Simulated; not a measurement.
# Sb_O in LiTaO3 (R3c), charge 0

Aim: the structure, spin and electronic states of Sb_O in LiTaO3 (R3c) with charge 0. The model is a cell of 80 host atoms with 1 O taken out and 1 Sb put in.

Method: plane-wave PAW DFT, PBEsol; relaxation and single points of a defect supercell.

This is a report of a sequence of runs, with most program output left out.

### Step 1. Starting point

The cell holds 80 atoms: 16 Li, 16 Ta, 47 O and 1 Sb. Cell: a = 10.934 Å, b = 10.934 Å, c = 10.934 Å, α = 56.1°, β = 56.1°, γ = 56.1°. It derives from LiTaO3 (space group R3c). Nearest the centre at fractional (0.682, 0.362, 0.559): Sb56 at 0.00 Å, Ta3 at 1.92 Å, Li42 at 2.04 Å, Ta54 at 2.06 Å, Li51 at 2.28 Å, O58 at 2.72 Å, O57 at 2.72 Å, O15 at 2.79 Å.

Screening for the image-charge correction: ε∞ = (5.06, 5.06, 5.17), ε0 = (42.66, 42.66, 37.55), from a response run on this crystal (DFPT, PBEsol) at that run's own cell.

The cell's shortest repeat is 10.3 Å.

Spin is on, and the cell's moment is fixed at 1 μB.

### Step 2. Relaxation, PBEsol

Each atom starts 0.05 Å or so off its site in a random direction. Forces are taken at one point at (¼, ¼, ¼). The electron count is odd, so at least one spin is unpaired; this run locks the moment at 1 μB.

q0_M1.relax/input.yaml reads:

```yaml
crystal:
  lattice:
    - [2.56960308, 1.48356101, 4.59149847]
    - [-2.56960308, 1.48356101, 4.59149847]
    - [0.0, -2.96712207, 4.59149845]
  atoms:
    - { symbol: Li, position: [0.28240328, 0.28240328, 0.28240328] }
    - { symbol: Li, position: [0.78240328, 0.78240328, 0.78240328] }
    - { symbol: Ta, position: [0.99919127, 0.99919127, 0.99919127] }
    - { symbol: Ta, position: [0.49919127, 0.49919127, 0.49919127] }
    - { symbol: O, position: [0.86454189, 0.61706691, 0.22499564] }
    - { symbol: O, position: [0.36454189, 0.72499564, 0.11706691] }
    - { symbol: O, position: [0.72499564, 0.11706691, 0.36454189] }
    - { symbol: O, position: [0.11706691, 0.36454189, 0.72499564] }
    - { symbol: O, position: [0.22499564, 0.86454189, 0.61706691] }
    - { symbol: O, position: [0.61706691, 0.22499564, 0.86454189] }
  supercell: [2, 2, 2]
  defects: [{ substitution: { at: 55, symbol: Sb } }]
basis:
  ecutwfc: 420
  xc_grid: 2
hamiltonian:
  xc: pbesol
kpoints:
  mp_grid: { grid: [1, 1, 1], shift: [0.25, 0.25, 0.25] }
magnetization:
  spin_polarized: true
  initial_magnetization: 1
  spin_locking: { lock_magnetization: hard }
scf:
  occupations: { method: fixed }
  max_iter: 100
output:
  forces: true
  charged_corrections:
    epsilon: [5.06, 5.06, 5.17]
    static_epsilon: [42.66, 42.66, 37.55]
relax:
  f_tol: 0.02
  max_steps: 80
  random_displacement: { amplitude: 0.05, seed: 5632 }
checkpoint:
  write: "../q0_M1.relax.run"
  compress: false
  write_wavefunctions: true
  write_every: 100000
```

Run with:

```sh
$ dft run input.yaml --threads 4 --pin off --max-ram 7536MiB --backend cpu --events-out ev --progress --plain --runs-dir out
```

Wall time 7.1 min (4 threads of Arm Neoverse V2, shared host); peak memory 3.5 GiB; 28 min of CPU time.

Step by step:

```
step  energy less that of the first step (eV)  largest force component (eV/Å)
   1                                   0.0000                         29.3651
   2                                  -7.4641                          7.5676
   3                                 -11.9294                          3.4938
   4                                 -13.8338                          2.0190
   5                                 -14.7691                          0.8973
   6                                 -15.1385                          0.3630
   7                                 -15.2977                          0.2963
   8                                 -15.3629                          0.2486
   9                                 -15.2679                          0.6687
  10                                 -15.4201                          0.0971
  11                                 -15.4225                          0.0851
  12                                 -15.4249                          0.0344
  13                                 -15.4253                          0.0410
  14                                 -15.4265                          0.0272
  15                                 -15.4274                          0.0291
  16                                 -15.4280                          0.0215
  17                                 -15.4283                          0.0170
```

Relaxation step 9 was tried and not accepted.

The atoms that moved most (Å, from the sites as typed, ahead of the random displacement, the mean shift of all atoms taken out):

```
atom      dx      dy      dz  length
Li42   0.388   1.060  -0.061   1.131
Sb56   0.424   0.654  -0.046   0.781
 O55   0.018  -0.225   0.246   0.333
 Ta3  -0.304  -0.017  -0.104   0.322
Li51  -0.118  -0.128  -0.216   0.277
 O57   0.189  -0.146   0.140   0.277
 O49  -0.172   0.021  -0.209   0.271
  O8   0.243   0.076  -0.004   0.255
```

The largest force component ends at 0.0170 eV/Å, within the tolerance of 0.02 eV/Å. The energy fell by 15.43 eV, counted from the randomly displaced start.

Neighbours of Sb56 at the end:

```
atom  distance (Å)
Li42         2.370
 Ta3         2.621
Ta54         2.660
 O50         2.677
Li51         2.769
 O70         2.785
 O55         2.900
 O49         2.914
  O8         2.923
 O57         2.954
 O67         2.962
```

### Step 3. Single point on the relaxed structure

Defect states can disperse in a cell of this size, so the energy is taken again at a 2×2×2 shifted mesh, on the relaxed structure. This run also reports how far each state near the gap is spread, and the spin density at the nuclei.

The sampling is now a 2×2×2 shifted mesh.

q0_M1.point/input.yaml reads:

```yaml
crystal:
  checkpoint: "../q0_M1.relax.run"
  host: checkpoint
basis:
  ecutwfc: 420
  xc_grid: 2
hamiltonian:
  xc: pbesol
kpoints:
  mp_grid: { grid: [2, 2, 2], shift: [0.5, 0.5, 0.5] }
magnetization:
  spin_polarized: true
  initial_magnetization: 1
  spin_locking: { lock_magnetization: hard }
scf:
  occupations: { method: fermi_dirac, width: 0.01 }
  max_iter: 100
output:
  forces: true
  eigenvalues: true
  charged_corrections:
    epsilon: [5.06, 5.06, 5.17]
    static_epsilon: [42.66, 42.66, 37.55]
    defect_position: [0.682271, 0.362498, 0.558533]
  eigenstates: { localisation: true }
  populations: true
  efg: {}
  band_densities: [{ bands: [v1, v1] }, { bands: [c1, c1] }]
  write_density: true
  write_potential: true
  volumetric_format: npy
checkpoint:
  read: "../q0_M1.relax.run"
  write: "../q0_M1.point.run"
  compress: false
  write_wavefunctions: false
  write_every: 100000
```

Elapsed: 3.5 min, on 4 threads; peak memory 5.9 GiB.

Under PBEsol at a 2×2×2 shifted mesh the largest force component on this structure is 0.13 eV/Å, so it isn't at rest in these settings.

From eigenstates.tsv, first k-point; energies on the run's zero. The participation number counts the atoms that a state is spread over, of 80; bands count from 0.

```
spin  band  energy (eV)  occupation  participation  largest share on  share
down   270        7.871        1.00           33.3               O55   0.07
down   271        7.908        1.00           37.5               O27   0.08
down   272        7.946        1.00           36.2               O66   0.05
down   273        7.988        1.00           29.0               O57   0.10
down   274       10.342        1.00            5.7              Sb56   0.37
down   275       10.449        1.00            6.4              Sb56   0.34
down   276       11.611        0.00           11.9              Sb56   0.25
down   277       11.935        0.00           19.6               Ta4   0.11
down   278       12.003        0.00           29.1              Ta53   0.08
down   279       12.051        0.00           34.5               Ta3   0.05
down   280       12.100        0.00           29.7              Ta73   0.08
  up   271        7.899        1.00           37.4               O27   0.07
  up   272        7.936        1.00           35.8               O66   0.06
  up   273        7.980        1.00           30.9               O57   0.08
  up   274       10.200        1.00            5.7              Sb56   0.37
  up   275       10.344        1.00            6.4              Sb56   0.34
  up   276       11.246        1.00            7.9              Sb56   0.32
  up   277       11.928        0.00           19.7               Ta4   0.11
  up   278       11.983        0.00           31.5              Ta44   0.06
  up   279       12.022        0.00           32.8               Ta3   0.06
  up   280       12.081        0.00           28.2              Ta73   0.08
  up   281       12.194        0.00           27.8              Ta43   0.08
```

Under PBEsol at the first k-point of a 2×2×2 shifted mesh, the highest filled state is spin up, spread over 8 of 80 atoms, and the lowest empty one, 0.36 eV above it, is spin down, spread over 12 of 80 atoms.

Löwdin populations of the atoms near the centre, and their excess over far atoms of the same element, which can also hold differences between inequivalent host sites (the log counts sites from 0):

```
atom  distance from the centre (Å)  electrons  excess
Sb56                          0.79     15.092       -
 Ta3                          2.22     11.623   0.271
Ta54                          2.29     11.539   0.188
Li51                          2.46      2.291   0.010
 O58                          2.70      6.726  -0.005
 O15                          2.83      6.733   0.002
 O59                          2.84      6.719  -0.012
 O37                          2.88      6.709  -0.022
```

The largest moments in the atoms' spheres: Sb56 0.14, O50 0.06, O57 0.03, Ta3 0.03, O68 0.03, O70 0.02 μB.

Isotropic hyperfine couplings from the contact spin densities (Fermi contact term with core polarisation, no dipolar part), the largest:

```
atom  isotope  distance from the centre (Å)  contact spin density (e/Å³)  A (MHz)
 Ta3    181Ta                          2.22                       -0.666    -53.5
 O50      17O                          2.96                        0.583    -52.4
 O70      17O                          2.97                        0.334    -30.0
Sb56    121Sb                          0.79                       -0.151    -24.0
Ta44    181Ta                          3.75                       -0.233    -18.7
Ta54    181Ta                          2.29                       -0.201    -16.1
Ta14    181Ta                          4.58                        0.151     12.1
Ta64    181Ta                          3.83                       -0.147    -11.8
 O57      17O                          2.96                        0.122    -11.0
 O15      17O                          2.83                        0.105     -9.4
```

Spin density in the ac plane at fractional y = 0.362, through the centre, with atoms of Li and O and Sb within 0.45 Å of it.

Ten even steps from '0' (-0.18 × 1e-2 e/Å³) to '9' (4.19 × 1e-2 e/Å³), each cell a mean:
```
0000000000000000000000000000000
0000000000000000000000000000000
0000000000000000000000000000000
0000000000000000000000000000000
0000000000000000000000000000000
0000000000000000000000000000000
0000000000000000000012110000000
0000000010000000000024541000000
0000000011100000000024774101100
0000000000000100121003798410210
0000011000000110244310269730010
0000000000000000146651375652000
0000000000000000013676376353100
0000000000000000001246531012100
0000000000000000000012343100000
0000000000000000000000112100000
0000000000000000000010000000000
0000000000000000000000000000000
0000000000000000000011100000000
0000000000000000000001210000000
0000000000000000000000000000000
0000000000000000000000000000000
0000000000000000000000000000000
0000000000000000000000000000000
```
Columns run along a (10.9 Å), rows up along c (10.9 Å). Atoms in or near the plane, at fractional coordinates: Li at (0.39, 0.39), O at (0.17, 0.07), Li at (0.39, 0.89), O at (0.42, 0.61), O at (0.18, 0.56), Li at (0.99, 0.27), O at (0.93, 0.12), O at (0.68, 0.06), Li at (0.89, 0.89), Sb at (0.76, 0.48).

Valence density in the ac plane at fractional y = 0.362, through the centre, with atoms of Li and O and Sb within 0.45 Å of it. It is the smooth field of the valence electrons, not physical close to the nuclei.

Values in e/Å³, 13 rows by 16 columns, each cell a mean:
```
 0  0  0  0  0  0  1  0  0  0  0  0  0  0  1  0
 0  1  1  0  0  0  2  1  0  1  1  0  0  0  3  1
 0  0  1  1  0  0  0  0  0  0  1  1  0  0  0  0
 0  0  0  1  0  0  0  0  0  0  0  0  0  0  0  0
 0  0  1  1  0  1  2  0  0  0  0  0  0  1  2  1
 0  1  4  4  0  0  2  2  0  0  1  2  1  0  1  1
 0  0  1  2  1  0  0  0  0  0  1  6 12  1  0  0
 0  1  0  0  0  0  3  0  0  0  0  1  4  2  0  0
 0  1  2  1  0  0  1  0  0  1  1  0  0  0  0  0
 1  0  1  1  0  0  0  0  0  0  1  1  0  0  0  0
 0  0  0  0  0  0  0  0  0  0  0  1  0  0  1  0
 0  1  4  2  0  0  2  1  0  1  3  2  0  1  3  1
 0  0  2  3  1  0  1  1  0  0  3  4  1  0  1  1
```
Columns run along a (10.9 Å), rows up along c (10.9 Å). Atoms in or near the plane, at fractional coordinates: Li at (0.39, 0.39), O at (0.17, 0.07), Li at (0.39, 0.89), O at (0.42, 0.61), O at (0.18, 0.56), Li at (0.99, 0.27), O at (0.93, 0.12), O at (0.68, 0.06), Li at (0.89, 0.89), Sb at (0.76, 0.48).

Electrostatic potential energy in the ac plane at fractional y = 0.362, through the centre, with atoms of Li and O and Sb within 0.45 Å of it. With pseudopotentials it is smooth inside the atoms' cores, unlike the true potential.

Ten even steps from '_' (-24 eV) to '@' (14 eV), each cell a mean:
```
@@%%%%%%%%@@@@@@@@@@##**##%%@@@@@@%%%%%%@@@@##%%@@%%####%%@@@@
@@@@@@@@@@@@@@@@@@@@##--::==%%@@@@@@@@@@@@@@@@@@@@%%==::==##@@
@@@@@@%%@@@@@@@@@@@@%%++::::++%%@@@@%%##@@@@@@@@@@@@**::..==%%
@@@@@@**++%%@@@@@@@@@@%%##++**%%@@@@##--==%%@@@@@@@@@@##====##
@@@@@@##++++%%@@@@@@@@@@@@@@%%@@@@@@%%**==**%%@@@@@@@@@@%%%%%%
@@@@@@%%##++**##%%@@@@@@@@@@@@@@@@@@@@%%**++**##@@@@@@@@@@@@@@
@@@@@@%%##++==++##%%@@@@@@@@@@@@@@@@@@%%##**++**%%@@@@@@@@@@@@
@@@@@@@@%%##++++**%%%%%%@@@@@@@@@@@@@@@@%%##****##%%%%**##@@@@
%%%%@@%%++**######%%%%--::**%%@@@@@@@@@@@@%%%%%%%%@@%%--..++%%
####%%**____::##%%%%%%==____++%%%%@@@@%%##****##%%@@@@##----**
##**####::____::%%@@@@@@++::==%%%%%%@@%%++::::--++##@@@@@@%%%%
%%########--....##@@@@@@@@@@%%@@@@%%@@%%++::::::::--##@@@@@@@@
@@%%%%%%%%@@%%%%@@@@##**##@@@@@@@@@@@@@@##==::::::::==%%@@@@@@
@@@@@@@@@@@@@@@@@@@@**--::++%%@@@@@@@@@@@@##==::::::--##@@@@@@
@@@@%%****@@@@@@@@@@%%==..::**@@@@@@@@@@@@@@%%**====++##%%%%@@
##%%%%--__==%%@@@@@@@@%%**==**%%@@@@##**%%@@@@@@%%%%%%%%%%##**
--**%%##--::##@@@@@@@@@@@@%%%%@@@@@@%%++**##%%@@@@@@@@@@@@##==
--==##%%##****##%%@@@@@@@@@@@@@@@@@@%%##++==++##%%@@@@@@@@%%**
####%%%%%%##****##%%@@@@@@@@@@@@@@@@@@##++----++##@@@@@@@@@@@@
@@@@@@%%%%%%##****%%@@@@@@@@@@@@@@@@@@%%##++--==**%%%%%%@@@@@@
%%@@%%**--++######%%%%##++##%%%%%%@@@@##**##****##%%**::--##%%
%%%%%%==____::##%%@@@@##::__++####%%%%::__..++%%%%%%%%::__..##
########::____--@@@@@@@@##--==########++______**@@@@@@%%==--**
%%####%%%%++::==@@@@@@@@@@@@%%%%%%####%%++..__--%%@@@@@@@@@@%%
```
Columns run along a (10.9 Å; values clipped at the 3rd and 97th percentile), rows up along c (10.9 Å). Atoms in or near the plane, at fractional coordinates: Li at (0.39, 0.39), O at (0.17, 0.07), Li at (0.39, 0.89), O at (0.42, 0.61), O at (0.18, 0.56), Li at (0.99, 0.27), O at (0.93, 0.12), O at (0.68, 0.06), Li at (0.89, 0.89), Sb at (0.76, 0.48).

### Step 4. A faulty input

The same state is set up once more, with less care.

q0_M1.try0/input.yaml reads:

```yaml
crystal:
  lattice:
    - [5.13920616, 2.96712202, 9.18299694]
    - [-5.13920616, 2.96712202, 9.18299694]
    - [0.0, -5.93424415, 9.18299691]
  atoms:
    - { symbol: Li, position: [0.13571346, 0.14184179, 0.14892915] }
    - { symbol: Li, position: [0.3878853, 0.39178449, 0.38890207] }
    - { symbol: Ta, position: [0.46587123, 0.52443812, 0.49739963] }
[... 11 atom lines left out ...]
    - { symbol: O, position: [0.42468625, 0.31513762, 0.61181628] }
[... 21 atom lines left out ...]
    - { symbol: O, position: [0.36175958, 0.55559327, 0.68877225] }
[... 12 atom lines left out ...]
    - { symbol: O, position: [0.79894681, 0.11702167, 0.43893665] }
    - { symbol: Li, position: [0.61524045, 0.13763625, 0.64746415] }
[... 2 atom lines left out ...]
    - { symbol: Ta, position: [0.7482933, 0.24194137, 0.77535671] }
[... 1 atom line left out ...]
    - { symbol: Sb, position: [0.75917755, 0.35627671, 0.48303498] }
    - { symbol: O, position: [0.87838715, 0.03698752, 0.70337565] }
    - { symbol: O, position: [0.56095376, 0.18264499, 0.85986379] }
    - { symbol: O, position: [0.61003568, 0.43366205, 0.81013099] }
[... 8 atom lines left out ...]
    - { symbol: O, position: [0.54840218, 0.69213802, 0.35834507] }
[... 1 atom line left out ...]
    - { symbol: O, position: [0.8066758, 0.60808227, 0.4333284] }
[... 9 atom lines left out ...]
    - { symbol: O, position: [0.80588123, 0.61249089, 0.93038154] }
  host:
    repeats: [2, 2, 2]
    atoms:
      - { symbol: Li, position: [0.28240328, 0.28240328, 0.28240328] }
      - { symbol: Li, position: [0.78240328, 0.78240328, 0.78240328] }
      # ... 8 more atoms of the perfect host
basis:
  ecutwfc: "120 eV"
  xc_grid: 2
hamiltonian:
  xc: pbesol
kpoints:
  mp_grid: { grid: [1, 1, 1], shift: [0.25, 0.25, 0.25] }
magnetization:
  spin_polarized: true
  initial_magnetization: 1
  spin_locking: { lock_magnetization: hard }
scf:
  occupations: { method: fixed }
  max_iter: 100
output:
  forces: true
  eigenvalues: true
  charged_corrections:
    epsilon: [5.06, 5.06, 5.17]
    static_epsilon: [42.66, 42.66, 37.55]
    defect_position: [0.682271, 0.362498, 0.558533]
```

Elapsed: 14 s, on 4 threads; peak memory 0.9 GiB; 54 s of CPU time.

The run finished. A setting was moved off its sound value on purpose, so it serves as a test and not as the result.

The fault put into the input: a cutoff far too low.

What was changed: basis.ecutwfc = "120 eV" (was 420).

### Step 5. Summary of results

| Item | Value |
| --- | --- |
| charge | 0 |
| total moment | 1.00 μB, locked in the input |
| energy gained in the first finished relaxation of this state as set up | 15.43 eV, from the randomly displaced start |
| largest displacement from the ideal sites | 1.13 Å |
| neighbours of Sb56 | Li 2.37, Ta 2.62, Ta 2.66, O 2.68, Li 2.77, O 2.78 Å |
| move of Sb56 off its site | 0.78 Å |
| highest filled state at the first k-point | spin up, spread over 8 of 80 atoms |
| lowest empty state at the first k-point | 0.36 eV above it, spin down, spread over 12 of 80 atoms |
| largest contact hyperfine coupling | -53 MHz (181Ta, Ta3) |

**Reading.** At charge 0 the cell relaxes by 15.43 eV from its start (a figure that depends in part on that start) in its first finished relaxation; after the last one (PBEsol) atoms stand up to 1.13 Å from the ideal sites; at the first k-point the highest filled state is spread over 8 of 80 atoms and the lowest empty one lies 0.36 eV above it. The energy fell by 15.428 eV from the randomly displaced start; against the sites as typed, Li42 ends farthest off, by 1.13 Å, once the mean shift is taken out. Sb56 ends 0.79 Å from where it was put, so the defect's name tells the start alone. Limits: PBEsol makes the gap too small and tends to spread out bound carriers; spin–orbit coupling, which can matter with heavy atoms, is left out; force components of up to 0.13 eV/Å remain in a run at the final settings.

[Logs are printed without paths, hosts, clocks, repeated set-up lines and the standing remarks that a program may print on its own settings, such as how far it seeks lower states.]

[Hosts, paths, dates, database ids (printed as entryN), source tags and the programs' standing remarks are cut or masked in the printed files.]

[A defect's name tells the site on which it was built; relaxed atoms can leave that site.]

[For some hosts the program warned that the k-mesh of the response run may be too coarse for force constants and the static dielectric constant; such warnings are not shown here.]
